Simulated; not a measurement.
## BN (F-43m): free strain along [010] against strain, fitted and tested on a withheld row

System: BN (F-43m), 1 B and 1 N in the cell. From the study “BN (F-43m) under uniaxial strain along [001]”.

Method: DFT PBE, scalar-relativistic, plane waves, PAW; PAW set soft_1. Settings shared by all rows: cutoff 420 eV, 12×12×12 k-mesh. Only the zone centre was solved, so an instability at another wavevector cannot show here.

Stress is positive in compression; energies are extrapolated to zero smearing, and E0 is that at rest; the edges not held and the atoms are relaxed in each cell.

The table, with one value held back:

| strain (%) | free strain along [010] (%) |
| --- | --- |
| -4 | 0.815 |
| -3 | 0.590 |
| -2 | 0.380 |
| -1 | 0.183 |
| 0 | 0.000 |
| 1 | ? |
| 2 | -0.328 |
| 3 | -0.473 |
| 4 | -0.606 |

What free strain along [010] should the row at strain = 1 % hold? Fit a suitable law to the other rows.

**Law.** A free edge answers a strain in proportion at first, so a cubic holds the ratio and its change. In symbols, y = c0 + c1 x + c2 x² + c3 x³, both in %, with free strain along [010] in %.

**Fit.** Least squares on 8 rows gives c0 = -1.8383e-4, c1 = -0.17669, c2 = 0.0065376 and c3 = -5.7595e-5.

| strain (%) | computed | fit | computed − fit |
| --- | --- | --- | --- |
| -4 | 0.815 | 0.8149 | 0.0001 |
| -3 | 0.590 | 0.5903 | -0.0003 |
| -2 | 0.380 | 0.3798 | 0.0002 |
| -1 | 0.183 | 0.1831 | -0.0001 |
| 0 | 0.000 | -0.0002 | 0.0002 |
| 2 | -0.328 | -0.3279 | -0.0001 |
| 3 | -0.473 | -0.4730 | 0.0000 |
| 4 | -0.606 | -0.6060 | 0.0000 |

At zero strain the ratio is −c1 = 0.177, the Poisson ratio for this pair of directions.

**Prediction.** At strain = 1 % the law predicts -0.1704 %. The computed value is -0.171 %, within one unit of its last digit of the prediction. The row lies between fitted rows, so this is an interpolation. The miss is of the size of the rounding of the printed values.

Wall times in the study that this comes from, which may hold more runs than are used here (PBE, BN, 2 atoms, k-mesh 12×12×12, cutoff 420 eV), all on 4 threads of Intel Xeon at 2.50GHz (Skylake/Cascade Lake), shared host:

| run | runs | wall time |
| --- | --- | --- |
| cell relaxation | 10 | 2.3 to 12 s each |
| DFPT phonons | 9 | 9.5 to 41 s each |

[Hosts, paths, dates, database ids (printed as entryN), source tags and the programs' standing remarks are cut or masked in the printed files.]
